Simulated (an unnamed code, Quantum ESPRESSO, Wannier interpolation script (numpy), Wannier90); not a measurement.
# InBi: intrinsic spin Hall effect, part 2 of 2

Wanted: a Wannier model of InBi with spin–orbit coupling and its spin Hall conductivity.

Quantum ESPRESSO and Wannier90; PBE, plane waves, spinors with spin–orbit coupling; Wannier interpolation.

So far. Step 2 (The state with spin–orbit coupling): The run, held to time reversal, converged; its Fermi energy lies at 7.20 eV on this program's zero.

## (7) Check of the interpolation

Level of this step: PBE plane-wave DFT on spinors with spin-orbit coupling, PseudoDojo norm-conserving fully relativistic potentials; Wannier interpolation (Wannier90).

Before any sum the model is held against the path.

w.win

```
(the same file with)
geninterp = true
```

The run is started by

```bash
$ OMP_NUM_THREADS=1 postw90.x w > geninterp.out
```

What it wrote:

```text
[excerpt: banners, tables of k-points and intermediate centres left out]
                                    SYSTEM
                                    ------
                              Lattice Vectors (Ang)
                    a_1     0.000000   3.383538   3.383538
                    a_2     3.383538   0.000000   3.383538
                    a_3     3.383538   3.383538   0.000000
                   Unit Cell Volume:      77.47174  (Ang^3)
                        Reciprocal-Space Vectors (Ang^-1)
                    b_1    -0.928493   0.928493   0.928493
                    b_2     0.928493  -0.928493   0.928493
                    b_3     0.928493   0.928493  -0.928493
 *----------------------------------------------------------------------------*
 |   Site       Fractional Coordinate          Cartesian Coordinate (Ang)     |
 +----------------------------------------------------------------------------+
 | in   1   0.00000   0.00000   0.00000   |    0.00000   0.00000   0.00000    |
 | bi   1   0.25000   0.25000   0.25000   |    1.69177   1.69177   1.69177    |
 *----------------------------------------------------------------------------*
 *-------------------------------- POSTW90 -----------------------------------*
 |  Number of Wannier Functions               :                16             |
 |  Number of electrons per state             :                 1             |
 |  Scissor shift applied to conduction bands :             0.000             |
 |  Number of valence bands                   :       not defined             |
 |  Fermi energy (eV)                         :             0.000             |
 |  Output verbosity (1=low, 5=high)          :                 1             |
 |  Timing Level (1=low, 5=high)              :                 1             |
[... cut ...]
 |  Global interpolation k-points defined     :                 F             |
 *----------------------------------------------------------------------------*
 *----------------------------------------------------------------------------*
 *------------------------Generic Band Interpolation--------------------------*
 |  Compute Properties at given k-points      :                 T             |
 |  Calculate band gradients                  :                 F             |
 |  Write data into a single file             :                 T             |
 *----------------------------------------------------------------------------*
 *---------------------------------- K-MESH ----------------------------------*
 +----------------------------------------------------------------------------+
 |                    Distance to Nearest-Neighbour Shells                    |
 |                    ------------------------------------                    |
 |          Shell             Distance (Ang^-1)          Multiplicity         |
 |          -----             -----------------          ------------         |
 +----------------------------------------------------------------------------+
 | The b-vectors are chosen automatically                                     |
 | The following shells are used:                       1                     |
 +----------------------------------------------------------------------------+
 |                        Shell   # Nearest-Neighbours                        |
 |                        -----   --------------------                        |
 |                          1               8                                 |
 +----------------------------------------------------------------------------+
 | Completeness relation is fully satisfied [Eq. (B1), PRB 56, 12847 (1997)]  |
 +----------------------------------------------------------------------------+
 |                  b_k Vectors (Ang^-1) and Weights (Ang^2)                  |
 |                  ----------------------------------------                  |
 |            No.         b_k(x)      b_k(y)      b_k(z)        w_b           |
 |            ---        --------------------------------     --------        |
 +----------------------------------------------------------------------------+
 |                           b_k Directions (Ang^-1)                          |
 |                           -----------------------                          |
 |            No.           x           y           z                         |
 |            ---        --------------------------------                     |
 +----------------------------------------------------------------------------+
 Reading restart information from file w.chk :
 written on   at 21:33:31 ... done
 *---------------------------------------------------------------------------*
 |                      Generic Band Interpolation routines                  |
 *---------------------------------------------------------------------------*
 |                                All done.                                  |
 *---------------------------------------------------------------------------*
 *===========================================================================*
 *===========================================================================*
 All done: postw90 exiting
```

Wannier model against the run's bands. The electronic bands at the labelled points (eV, zero at the Fermi level; # counts the bands kept):

| point | #3 | #4 | #5 | #6 | #7 | #8 | #9 | #10 |
| --- | --- | --- | --- | --- | --- | --- | --- | --- |
| Γ | -1.53 | -1.53 | 0.60 | 0.60 | 0.60 | 0.60 | 2.47 | 2.47 |
| halfway | -1.95 | -1.95 | -0.97 | -0.97 | 1.43 | 1.43 | 1.88 | 1.88 |
| X | -2.61 | -2.61 | -1.79 | -1.79 | 1.10 | 1.10 | 1.22 | 1.22 |
| halfway | -3.02 | -2.44 | -1.99 | -1.78 | 1.01 | 1.11 | 1.82 | 2.12 |
| U | -3.36 | -2.51 | -1.92 | -1.62 | 0.98 | 1.22 | 3.02 | 3.56 |
| halfway | -3.41 | -2.45 | -2.26 | -1.91 | 2.00 | 2.72 | 3.42 | 3.59 |
| K | -3.36 | -2.51 | -1.92 | -1.62 | 0.98 | 1.22 | 3.02 | 3.56 |
| halfway | -2.61 | -1.84 | -0.83 | -0.52 | 1.09 | 1.48 | 3.42 | 3.55 |
| Γ | -1.53 | -1.53 | 0.60 | 0.60 | 0.60 | 0.60 | 2.47 | 2.47 |
| halfway | -1.43 | -1.43 | -0.03 | -0.03 | 0.21 | 0.21 | 3.29 | 3.29 |
| L | -1.73 | -1.73 | -0.43 | -0.43 | -0.16 | -0.16 | 3.50 | 3.50 |

The same for DFT:

| point | #3 | #4 | #5 | #6 | #7 | #8 | #9 | #10 |
| --- | --- | --- | --- | --- | --- | --- | --- | --- |
| Γ | -1.53 | -1.53 | 0.60 | 0.60 | 0.60 | 0.60 | 2.47 | 2.47 |
| X | -2.61 | -2.61 | -1.79 | -1.79 | 1.10 | 1.10 | 1.22 | 1.22 |
| U | -3.44 | -2.65 | -1.91 | -1.68 | 1.28 | 1.36 | 3.02 | 3.55 |
| K | -3.44 | -2.65 | -1.91 | -1.68 | 1.28 | 1.36 | 3.02 | 3.55 |
| Γ | -1.53 | -1.53 | 0.60 | 0.60 | 0.60 | 0.60 | 2.47 | 2.47 |
| L | -1.73 | -1.73 | -0.43 | -0.43 | -0.16 | -0.16 | 3.47 | 3.47 |

This step gave:

- miss along the path near the Fermi energy, r.m.s.: 0.0644 eV
- miss along the path near the Fermi energy, largest: 0.2931 eV

## (8) Interpolation on dense meshes

Now the model is summed over the zone. Several meshes show the convergence; the finer ones use the symmetry of the state to skip equivalent points.

A script takes Wannier90's subspace and gauge as they are, with no iterations of its own, and reads the exact spin matrices. Pairs of states closer than 0.02 eV are damped in the spin and orbital sums (the key broadening serves the optics alone). Meshes are rounded to multiples of the Wannier mesh, and the results are averaged over the point group, which imposes its zeros and equalities. 

berry.in

```
seed = w
model = wannier90
reduce_mesh = true
fermi_energy = 7.19858
temperature = 300
threads = 2
electrons = 8
meshes = 24 24 24  52 52 52  80 80 80
outer_window = -4.46 15.51
frozen_window = -4.46 10.08
broadening = 0.1
plane = -0.5 -0.5 -0.0  1 0 0  0 1 0
plane_points = 61
node_window = 0.2
node_mesh = 14
```

The run is started by

```bash
$ python berry.py berry.in
```

What it wrote:

```text
Wannier interpolation of Berry-phase quantities

 bands 26, functions 16, k-points 64 (4 4 4), neighbours 8
 states in the outer window: 16 to 24; frozen: 9 to 12
 subspace: Omega_I = 35.4540 A^2 [...]; least singular value of the projections 3.18e-01; [...]; share on the trial orbitals 0.9768
 total spread 53.2961 A^2
   n      centre (A)                     spread (A^2)
   1    0.0000    0.0000    0.0000     2.3528
   2    0.0000    0.0000    0.0000     2.3528
   3    0.0000    0.0000    0.0000     4.1571
   4    0.0000    0.0000    0.0000     4.1571
   5    0.0000    0.0000    0.0000     4.1577
   6    0.0000    0.0000    0.0000     4.1577
[...]
sums are averaged over 48 operations of the point group (24 with time reversal)
 Fermi level of the model for 8 electrons at 300 K: 7.4065 eV (+208 meV from the typed one)
 model ready after 1 s

 anomalous Hall conductivity at the Fermi level (S/cm)
   mesh            T = 0: yz          zx          xy    |  T: yz          zx          xy       seconds   points summed
   24   24   24          0.0         0.0         0.0  |         0.0         0.0         0.0       3.7     13824
   52   52   52          0.0         0.0         0.0  |         0.0         0.0         0.0       1.6      5376
   80   80   80          0.0         0.0         0.0  |         0.0         0.0         0.0       4.5     16384
 mesh 24 24 24: spin Hall z:xy x:yz y:zx      86.5      86.5      86.5; orbital   -1004.7   -1004.7   -1004.7; Nernst   0.000   0.000   0.000
 mesh 52 52 52: spin Hall z:xy x:yz y:zx      81.1      81.1      81.1; orbital   -1007.8   -1007.8   -1007.8; Nernst   0.000   0.000   0.000
 mesh 80 80 80: spin Hall z:xy x:yz y:zx      77.5      77.5      77.5; orbital   -1013.3   -1013.3   -1013.3; Nernst   0.000   0.000   0.000
 largest part removed by the averaging on the shifted mesh 24 24 24 (noise of model and mesh): ahc 6, shc 32, ohc 28

 at the Fermi level, T = 300 K: states below 8.000, density of states 0.213 /eV a cell
[...]
plasma energies xx yy zz (eV):    2.126    2.126    2.126
[...]
spin Hall conductivity ((hbar/e) S/cm); rows current, columns field
   x         0.0        0.0        0.0
             0.0        0.0       77.5
             0.0      -77.5        0.0
   y         0.0        0.0      -77.5
             0.0        0.0        0.0
            77.5        0.0        0.0
   z         0.0       77.5        0.0
           -77.5        0.0        0.0
             0.0        0.0        0.0
 orbital (atom-centred) Hall conductivity ((hbar/e) S/cm); rows current, columns field
   x         0.0        0.0        0.0
             0.0        0.0    -1013.3
             0.0     1013.3        0.0
   y         0.0        0.0     1013.3
             0.0        0.0        0.0
         -1013.3        0.0        0.0
   z         0.0    -1013.3        0.0
          1013.3        0.0        0.0
             0.0        0.0        0.0
[...]
curvature map on 61 x 61 points: largest |Omega| x y z (A^2)       14.6       14.6        0.0

 touching points of neighbouring bands within 0.2 eV: 5 found (0 s; the search isn't exhaustive)
    k (fractional)              lower band  E-EF (eV)  Chern number
   0.1527   0.1544   0.1544        7       0.066 line or unresolved
  -0.1278  -0.1219  -0.1278        7       0.151 line or unresolved
   0.0113  -0.2062   0.0113        7      -0.154 line or unresolved
  -0.2062   0.0113   0.0113        7      -0.154 line or unresolved
   0.0113   0.0113  -0.2062        7      -0.154 line or unresolved

 done after 12 s
```

Run time: 12 s. Hardware: 2 threads; peak memory 0.12 GiB; 22 s of CPU time.

The model misses the run's bands near the Fermi energy by more than 50 meV r.m.s. or 400 meV, so its sums are not taken as properties.

This step gave:

```
least singular value of the projections            : 0.3183
miss along the path near the Fermi energy, r.m.s.  : 0.0644 eV
miss along the path near the Fermi energy, largest : 0.2931 eV
```

## (9) Spin Hall conductivity by postw90

postw90 gives one component by its own formula, as a check of size and sign.

w.win

```
(the same file with)
berry = true
berry_task = shc
shc_method = qiao
berry_kmesh = 28 28 28
shc_alpha = 1
shc_beta = 2
shc_gamma = 3
kubo_adpt_smr = false
kubo_smr_fixed_en_width = 0.05
fermi_energy_min = 6.1986
fermi_energy_max = 8.1986
fermi_energy_step = 0.1
```

The run is started by

```bash
$ OMP_NUM_THREADS=1 mpirun -n 2 postw90.x w > shc.out
```

What it wrote:

```text
[excerpt: banners, tables of k-points and intermediate centres left out]
                                    SYSTEM
                                    ------
                              Lattice Vectors (Ang)
                    a_1     0.000000   3.383538   3.383538
                    a_2     3.383538   0.000000   3.383538
                    a_3     3.383538   3.383538   0.000000
                   Unit Cell Volume:      77.47174  (Ang^3)
                        Reciprocal-Space Vectors (Ang^-1)
                    b_1    -0.928493   0.928493   0.928493
                    b_2     0.928493  -0.928493   0.928493
                    b_3     0.928493   0.928493  -0.928493
 *----------------------------------------------------------------------------*
 |   Site       Fractional Coordinate          Cartesian Coordinate (Ang)     |
 +----------------------------------------------------------------------------+
 | in   1   0.00000   0.00000   0.00000   |    0.00000   0.00000   0.00000    |
 | bi   1   0.25000   0.25000   0.25000   |    1.69177   1.69177   1.69177    |
 *----------------------------------------------------------------------------*
 *-------------------------------- POSTW90 -----------------------------------*
 |  Number of Wannier Functions               :                16             |
 |  Number of electrons per state             :                 1             |
 |  Scissor shift applied to conduction bands :             0.000             |
 |  Number of valence bands                   :       not defined             |
 |  Fermi energy     :      21 steps from    6.199 to    8.199 eV             |
 |  Output verbosity (1=low, 5=high)          :                 1             |
 |  Timing Level (1=low, 5=high)              :                 1             |
[... cut ...]
 +----------------------------------------------------------------------------+
 | Completeness relation is fully satisfied [Eq. (B1), PRB 56, 12847 (1997)]  |
 +----------------------------------------------------------------------------+
 |                  b_k Vectors (Ang^-1) and Weights (Ang^2)                  |
 |                  ----------------------------------------                  |
 |            No.         b_k(x)      b_k(y)      b_k(z)        w_b           |
 |            ---        --------------------------------     --------        |
 +----------------------------------------------------------------------------+
 |                           b_k Directions (Ang^-1)                          |
 |                           -----------------------                          |
 |            No.           x           y           z                         |
 |            ---        --------------------------------                     |
 +----------------------------------------------------------------------------+
 Reading restart information from file w.chk :
 written on   at 21:33:31 ... done
 Reading overlaps from w.mmn in get_AA_R
 Reading spin matrices from w.spn in get_SS_R : Created
 Reading spin matrices from w.spn in get_SHC_R : Created
 Reading overlaps from w.mmn in get_SHC_R
 Properties calculated in module  b e r r y
   * Spin Hall Conductivity
     Qiao's SHC (Phys.Rev.B 98.214402)
     Fermi energy scan
 Calculation started
   k-points       wall      diff
 Interpolation grid: 28 28 28
 Using fixed smearing
       fixed smearing width    0.050 eV
 Output data files related to Spin Hall conductivity:
   * w-shc-fermiscan.dat
 All done: postw90 exiting
```

T = 0 K, mesh [28, 28, 28]. Spin Hall conductivity, z:xy against shift of the Fermi energy, zero at the Fermi energy typed for the model:

| shift of the Fermi energy (eV) | spin Hall conductivity, z:xy ((hbar/e) S/cm) |
| --- | --- |
| -1.000 | 821 |
| -0.900 | 822 |
| -0.800 | 803 |
| -0.700 | 718 |
| -0.600 | 875 |
| -0.500 | 635 |
| -0.400 | 547 |
| -0.300 | 434 |
| -0.200 | 349 |
| -0.100 | 278 |
| 0.000 | 270 |
| 0.100 | 70 |
| 0.200 | 121 |
| 0.300 | 141 |
| 0.400 | 60.4 |
| 0.500 | 55.6 |
| 0.600 | 35.2 |
| 0.700 | -93.7 |
| 0.800 | -124 |
| 0.900 | -151 |
| 1.000 | -89.3 |

The scan is centred on the Fermi energy typed for the model. At zero temperature and on this coarse mesh it is a rough check.

## (10) Summary of results

```json
{
 "Hall conductivities": "none obtained"
}
```

**Reading.** No Hall value is taken from this chain: the model missed its limits, as told above.

[Logs and program files are shortened in this print: banners, set-up blocks, solver, clock and traceback lines can be left out without a mark of their own.]

[Logs are printed without paths, hosts, clocks, repeated set-up lines and the standing remarks that a program may print on its own settings, such as how far it seeks lower states.]

[Hosts, paths, dates, database ids (printed as entryN), source tags and the programs' standing remarks are cut or masked in the printed files.]

[Where a cell is said to come from a database of computed structures, the database is the Materials Project.]

[Lattice constants of own cells that a recipe calls measured were typed without a cited source.]

[This study's Quantum ESPRESSO runs used version 7.5.]
